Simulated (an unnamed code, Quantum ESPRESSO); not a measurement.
# Ho (P6_3/mmc): faulty phonon inputs

What do faulty inputs do to a phonon run on Ho (P6_3/mmc)?

Program: Quantum ESPRESSO 7.5. Level of theory: DFT PBE, scalar-relativistic, plane waves, PseudoDojo norm-conserving, 4f in core pseudopotentials. Results are calculated unless marked as measured.

## (1) The structure

It takes space group P6_3/mmc (No. 194, hexagonal). The conventional cell has a = 3.566 Å, b = 3.566 Å, c = 5.560 Å, α = 90.00°, β = 90.00°, γ = 120.00°. Ho has 12 Ho at 3.46 to 3.57 Å nearest.

As a file:

```
CELL_PARAMETERS angstrom
3.56587 0.00000 0.00000
-1.78293 3.08813 0.00000
0.00000 0.00000 5.56003
ATOMIC_POSITIONS crystal
Ho 0.33333 0.66667 0.25000
Ho 0.66667 0.33333 0.75000
```

## (2) Self-consistent run for the response

The response is built on this ground state, so it is converged far tighter than an energy would need. Occupations are smeared.

scf.in reads:

```
&CONTROL
  calculation = 'scf'
  prefix      = 'x'
  outdir      = './tmp'
  pseudo_dir  = './pseudo'
  tprnfor     = .true.
  tstress     = .true.
/
&SYSTEM
  ibrav       = 4
  celldm(1)   = 6.73851448
  celldm(3)   = 1.55923463
  nat         = 2
  ntyp        = 1
  ecutwfc     = 42.0
  occupations = 'smearing'
  smearing    = 'mv'
  degauss     = 0.02
/
&ELECTRONS
  conv_thr         = 1.0d-12
  mixing_beta      = 0.7
  electron_maxstep = 100
/
ATOMIC_SPECIES
 Ho    164.9303  Ho.upf
ATOMIC_POSITIONS crystal
 Ho     0.333333333   0.666666667   0.250000000
 Ho     0.666666667   0.333333333   0.750000000
K_POINTS automatic
 12 12 6 0 0 0
```

Run with:

```
OMP_NUM_THREADS=1 mpirun -n 4 pw.x -nk 4 -in scf.in > scf.out
```

What it wrote:

```text
[banners, grids, parts of the stress and lines that vanish by symmetry left out]
Program PWSCF v.7.5
     bravais-lattice index     =            4
     lattice parameter (alat)  =       6.7385  a.u.
[...]
kinetic-energy cutoff     =      42.0000  Ry
     charge density cutoff     =     168.0000  Ry
     scf convergence threshold =      1.0E-12
[...]
Exchange-correlation= PBE
                           (   1   4   3   4   0   0   0)
[...]
24 Sym. Ops., with inversion, found (12 have fractional translation)
[...]
number of k points=    76  Marzari-Vanderbilt smearing, width (Ry)=  0.0200
[...]
End of self-consistent calculation
[...]
the Fermi energy is    10.4057 ev
!    total energy              =    -176.60595683 Ry
[...]
convergence has been achieved in   9 iterations
[...]
atom    1 type  1   force =    -0.00000000   -0.00000000    0.00000000
     atom    2 type  1   force =    -0.00000000   -0.00000000    0.00000000
     Total force =     0.000000     Total SCF correction =     0.000000
[...]
total   stress  (Ry/bohr**3)                   (kbar)     P=       -0.74
[...]
XML data file, charge density, pseudopotentials, collected wavefunctions

   JOB DONE.
```

Run time: 8.4 s. Hardware: 4 MPI ranks of Arm Neoverse V2, shared host.

Numbers from this step:

- volume per atom: 30.61 Å³
- pressure: -0.07433 GPa
- gap on the k-mesh: 0 eV

The cell stands at -0.074 GPa, close enough for phonons.

## (3) Linear response at Γ

At q = 0 one unit cell holds all displacements; symmetry groups them into irreducible representations that are solved one by one. With smeared occupations no response to a homogeneous field can be asked.

ph.in reads:

```
phonons
&INPUTPH
  prefix       = 'x'
  outdir       = './tmp'
  fildyn       = 'g.dyn'
  tr2_ph       = 1.0d-18
  alpha_mix(1) = 0.4
  nmix_ph      = 8
/
0.000000000 0.000000000 0.000000000
```

Run with:

```
OMP_NUM_THREADS=1 mpirun -n 4 ph.x -nk 4 -in ph.in > ph.out
```

What it wrote:

```text
[banners, grids, parts of the stress and lines that vanish by symmetry left out]
[banner, memory and clock lines left out]
Program PHONON v.7.5

     ./tmp/x.save/

     IMPORTANT: XC functional enforced from input :
     Exchange-correlation= PBE
                           (   1   4   3   4   0   0   0)
     Any further DFT definition will be discarded
     Please, verify this is what you really want

     G-vector sticks info

     Reading collected, re-writing distributed wavefunctions in ./tmp/

     Number and degeneracy of irreps per q-point
       N         xq(1)         xq(2)         xq(3)   N irreps
       1   0.000000000   0.000000000   0.000000000       4
        1   2   1   2

     Calculation of q =    0.0000000   0.0000000   0.0000000

     phonons

     bravais-lattice index     =            4
     lattice parameter (alat)  =       6.7385  a.u.
     unit-cell volume          =     413.1755 (a.u.)^3
     number of atoms/cell      =            2
     number of atomic types    =            1
     kinetic-energy cut-off    =      42.0000  Ry
     charge density cut-off    =     168.0000  Ry
     convergence threshold     =      1.0E-18
     beta                      =       0.4000
     number of iterations used =            8
     Exchange-correlation= PBE
                           (   1   4   3   4   0   0   0)

     celldm(1)=    6.73851  celldm(2)=    0.00000  celldm(3)=    1.55923
     celldm(4)=    0.00000  celldm(5)=    0.00000  celldm(6)=    0.00000

     crystal axes: (cart. coord. in units of alat)
               a(1) = (  1.0000  0.0000  0.0000 )
               a(2) = ( -0.5000  0.8660  0.0000 )
               a(3) = (  0.0000  0.0000  1.5592 )

     reciprocal axes: (cart. coord. in units 2 pi/alat)
               b(1) = (  1.0000  0.5774 -0.0000 )
               b(2) = (  0.0000  1.1547  0.0000 )
               b(3) = (  0.0000 -0.0000  0.6413 )

     Atoms inside the unit cell:

     Cartesian axes

     site n.  atom      mass           positions (alat units)
        1  Ho    164.9303   tau(    1) = (   -0.00000    0.57735    0.38981  )
        2  Ho    164.9303   tau(    2) = (    0.50000    0.28868    1.16943  )

     Computing dynamical matrix for
                    q = (   0.0000000   0.0000000   0.0000000 )

     25 Sym.Ops. (with q -> -q+G )

     G cutoff =  193.2315  (  15187 G-vectors)     FFT grid: ( 27, 27, 48)

     number of k points=    76  Marzari-Vanderbilt smearing, width (Ry)=  0.0200
                       cart. coord. in units 2pi/alat
        k(    1) = (   0.0000000   0.0000000   0.0000000), wk =   0.0023148
        k(    2) = (   0.0000000   0.0000000   0.1068900), wk =   0.0046296
        k(    3) = (   0.0000000   0.0000000   0.2137801), wk =   0.0046296
        [... further k-points left out ...]

     PseudoPot. # 1 for Ho read from file:
     ./pseudo/Ho.upf
     Pseudo is Norm-conserving + core correction, Zval = 11.0
     Using radial grid of 1866 points,  7 beta functions with:
                l(1) =   0
                l(2) =   0
                l(3) =   1
                l(4) =   1
                l(5) =   2
                l(6) =   2
                l(7) =   3

     Mode symmetry, D_6h(6/mmm) point group:

     Atomic displacements:
     There are    4 irreducible representations

     Representation     1      1 modes -  To be done

     Representation     2      2 modes -  To be done

     Representation     3      1 modes -  To be done

     Representation     4      2 modes -  To be done

     Alpha used in Ewald sum =   1.6000

     Representation #   1 mode #   1

     Self-consistent Calculation
      thresh= 1.000E-02 alpha_mix =  0.400 |ddv_scf|^2 =  3.983E-04
      thresh= 1.996E-03 alpha_mix =  0.400 |ddv_scf|^2 =  2.696E-04
      thresh= 1.642E-03 alpha_mix =  0.400 |ddv_scf|^2 =  5.832E-08
      thresh= 2.415E-05 alpha_mix =  0.400 |ddv_scf|^2 =  4.229E-09
      thresh= 6.503E-06 alpha_mix =  0.400 |ddv_scf|^2 =  3.270E-10
      thresh= 1.808E-06 alpha_mix =  0.400 |ddv_scf|^2 =  4.658E-12
      thresh= 2.158E-07 alpha_mix =  0.400 |ddv_scf|^2 =  7.644E-14
      thresh= 2.765E-08 alpha_mix =  0.400 |ddv_scf|^2 =  9.989E-15
      thresh= 9.995E-09 alpha_mix =  0.400 |ddv_scf|^2 =  1.123E-17
      thresh= 3.352E-10 alpha_mix =  0.400 |ddv_scf|^2 =  2.599E-18
      thresh= 1.612E-10 alpha_mix =  0.400 |ddv_scf|^2 =  9.344E-21

     End of self-consistent calculation

     Convergence has been achieved

     Representation #   2 modes #   2   3

     Self-consistent Calculation
      thresh= 1.000E-02 alpha_mix =  0.400 |ddv_scf|^2 =  1.725E-06
      thresh= 1.313E-04 alpha_mix =  0.400 |ddv_scf|^2 =  1.571E-07
      thresh= 3.964E-05 alpha_mix =  0.400 |ddv_scf|^2 =  2.665E-09
[...]
End of self-consistent calculation

     Convergence has been achieved

     Representation #   3 mode #   4

     Self-consistent Calculation
[...]
End of self-consistent calculation

     Convergence has been achieved

     Representation #   4 modes #   5   6

     Self-consistent Calculation
[...]
thresh= 5.091E-06 alpha_mix =  0.400 |ddv_scf|^2 =  1.399E-11
      thresh= 3.741E-07 alpha_mix =  0.400 |ddv_scf|^2 =  3.433E-12
      thresh= 1.853E-07 alpha_mix =  0.400 |ddv_scf|^2 =  1.296E-13
      thresh= 3.600E-08 alpha_mix =  0.400 |ddv_scf|^2 =  1.273E-15
      thresh= 3.569E-09 alpha_mix =  0.400 |ddv_scf|^2 =  5.720E-17
      thresh= 7.563E-10 alpha_mix =  0.400 |ddv_scf|^2 =  2.124E-18
      thresh= 1.458E-10 alpha_mix =  0.400 |ddv_scf|^2 =  5.924E-21

     End of self-consistent calculation

     Convergence has been achieved

     Number of q in the star =    1
     List of q in the star:
          1   0.000000000   0.000000000   0.000000000

     Diagonalizing the dynamical matrix

     q = (    0.000000000   0.000000000   0.000000000 )

 **************************************************************************
     freq (    1) =       0.008483 [THz] =       0.282971 [cm-1]
     freq (    2) =       0.008483 [THz] =       0.282971 [cm-1]
     freq (    3) =       0.009728 [THz] =       0.324491 [cm-1]
     freq (    4) =       2.031384 [THz] =      67.759689 [cm-1]
     freq (    5) =       2.031384 [THz] =      67.759689 [cm-1]
     freq (    6) =       3.488874 [THz] =     116.376324 [cm-1]
 **************************************************************************

     Mode symmetry, D_6h(6/mmm) point group:

     freq (   1-   1) =          0.3  [cm-1]   --> A_2u            I
     freq (   2-   3) =          0.3  [cm-1]   --> E_1u            I
     freq (   4-   5) =         67.8  [cm-1]   --> E_2g            R
     freq (   6-   6) =        116.4  [cm-1]   --> B_1g
```

It took 1.9 min on 4 MPI ranks; 7.5 min of CPU time.

Read from the output:

| Item | Value |
| --- | --- |
| largest acoustic frequency at the zone centre before the sum rule | 0.32 cm⁻¹ |
| highest optical zone-centre mode (no LO-TO term) | 116.4 cm⁻¹ |
| lowest optical zone-centre mode | 67.76 cm⁻¹ |

The acoustic modes at Γ come out as far as 0.3 cm⁻¹ from zero, where they should vanish, a small numerical error.

## (4) Ground state: a cutoff typed in eV

A fault is put into the input on purpose.

scf.in: that of step 2 with these lines changed.

```diff
@@ -14,3 +14,3 @@
   ntyp        = 1
-  ecutwfc     = 42.0
+  ecutwfc     = 571
   occupations = 'smearing'
@@ -20,5 +20,5 @@
 &ELECTRONS
-  conv_thr         = 1.0d-12
+  conv_thr         = 1.0d-10
   mixing_beta      = 0.7
-  electron_maxstep = 100
+  electron_maxstep = 60
 /
```

Run with:

```
OMP_NUM_THREADS=1 mpirun -n 4 pw.x -nk 4 -in scf.in > scf.out
```

What it wrote:

```text
[banners, grids, parts of the stress and lines that vanish by symmetry left out]
[banner, memory and clock lines left out]
Program PWSCF v.7.5

     G-vector sticks info

     bravais-lattice index     =            4
     lattice parameter (alat)  =       6.7385  a.u.
     unit-cell volume          =     413.1755 (a.u.)^3
     number of atoms/cell      =            2
     number of atomic types    =            1
     number of electrons       =        22.00
     number of Kohn-Sham states=           15
     kinetic-energy cutoff     =     571.0000  Ry
     charge density cutoff     =    2284.0000  Ry
     scf convergence threshold =      1.0E-10
     mixing beta               =       0.7000
     number of iterations used =            8  plain     mixing
     Exchange-correlation= PBE
                           (   1   4   3   4   0   0   0)

     celldm(1)=   6.738514  celldm(2)=   0.000000  celldm(3)=   1.559235
     celldm(4)=   0.000000  celldm(5)=   0.000000  celldm(6)=   0.000000

     crystal axes: (cart. coord. in units of alat)
               a(1) = (   1.000000   0.000000   0.000000 )
               a(2) = (  -0.500000   0.866025   0.000000 )
               a(3) = (   0.000000   0.000000   1.559235 )

     reciprocal axes: (cart. coord. in units 2 pi/alat)
               b(1) = (  1.000000  0.577350 -0.000000 )
               b(2) = (  0.000000  1.154701  0.000000 )
               b(3) = (  0.000000 -0.000000  0.641340 )

     PseudoPot. # 1 for Ho read from file:
     ./pseudo/Ho.upf
     Pseudo is Norm-conserving + core correction, Zval = 11.0

     atomic species   valence    mass     pseudopotential
     Ho               11.00   164.93030     Ho( 1.00)

     24 Sym. Ops., with inversion, found (12 have fractional translation)

   Cartesian axes

     site n.     atom                  positions (alat units)
         1        Ho     tau(   1) = (  -0.0000000   0.5773503   0.3898087  )
         2        Ho     tau(   2) = (   0.5000000   0.2886751   1.1694260  )

     number of k points=    76  Marzari-Vanderbilt smearing, width (Ry)=  0.0200
                       cart. coord. in units 2pi/alat
        k(    1) = (   0.0000000   0.0000000   0.0000000), wk =   0.0023148
        k(    2) = (   0.0000000   0.0000000   0.1068900), wk =   0.0046296
        k(    3) = (   0.0000000   0.0000000   0.2137801), wk =   0.0046296
        [... further k-points left out ...]

     Dense  grid:   761601 G-vectors     FFT dimensions: ( 108, 108, 160)

     Initial potential from superposition of free atoms

     starting charge      21.9920, renormalised to      22.0000
     Starting wfcs are   20 randomized atomic wfcs

     per-process dynamical memory:   815.3 Mb

     Self-consistent Calculation

     iteration #  1     ecut=   571.00 Ry     beta= 0.70
     Davidson diagonalization with overlap
     ethr =  1.00E-02,  avg # of iterations =  2.8

     Threshold (ethr) on eigenvalues was too large:
     Diagonalizing with lowered threshold

     Davidson diagonalization with overlap
```

Elapsed: 90 s, on 4 MPI ranks.

The run was cut off at its time limit.

The fault: a cutoff typed in eV.

pw.x reads Rydberg, so the basis is 13.6 times higher in energy and about 50 times larger than meant.

## (5) Zone-centre response: no wavevector line

A fault is put into the input on purpose.

It starts from a fresh copy of the ground state of step 2.

ph.in reads:

```
phonons
&INPUTPH
  prefix       = 'x'
  outdir       = './tmp'
  fildyn       = 'b.dyn'
  tr2_ph       = 1.0d-18
  alpha_mix(1) = 0.4
  nmix_ph      = 8
/
```

Run with:

```
OMP_NUM_THREADS=1 mpirun -n 4 ph.x -nk 4 -in ph.in > ph.out
```

What it wrote:

```text
[banner, memory and clock lines left out]
Program PHONON v.7.5

 %%%%%%%%%%%%%%%%%%%%%%%%%%%%%%%%%%%%%%%%%%%%%%%%%%%%%%%%%%%%%%%%%%%%%%%%%%%%%%
     Error in routine phq_readin (1):
     reading xq
 %%%%%%%%%%%%%%%%%%%%%%%%%%%%%%%%%%%%%%%%%%%%%%%%%%%%%%%%%%%%%%%%%%%%%%%%%%%%%%

     stopping ...
[abort message of the MPI launcher left out]
[abort message of the MPI launcher left out]
```

Run time: 0.5 s. Hardware: 4 MPI ranks.

The program refused the input: “Error in routine phq_readin (1): reading xq”.

The fault: no wavevector line.

Without ldisp the wavevector has to follow the namelist.

## (6) Summary of results

| Quantity | Value |
| --- | --- |
| A cutoff typed in eV (pw.x) | cut off at the time limit |
| No wavevector line (ph.x) | refused: Error in routine phq_readin (1): reading xq |

**Reading.** An error message ends the chain for no wavevector line. With a cutoff typed in eV the run met its time limit without a result.

[Host names and launcher messages were left out of these logs when they were recorded.]

[Logs are printed without paths, hosts, clocks, repeated set-up lines and the standing remarks that a program may print on its own settings, such as how far it seeks lower states.]

[Hosts, paths, dates, database ids (printed as entryN), source tags and the programs' standing remarks are cut or masked in the printed files.]
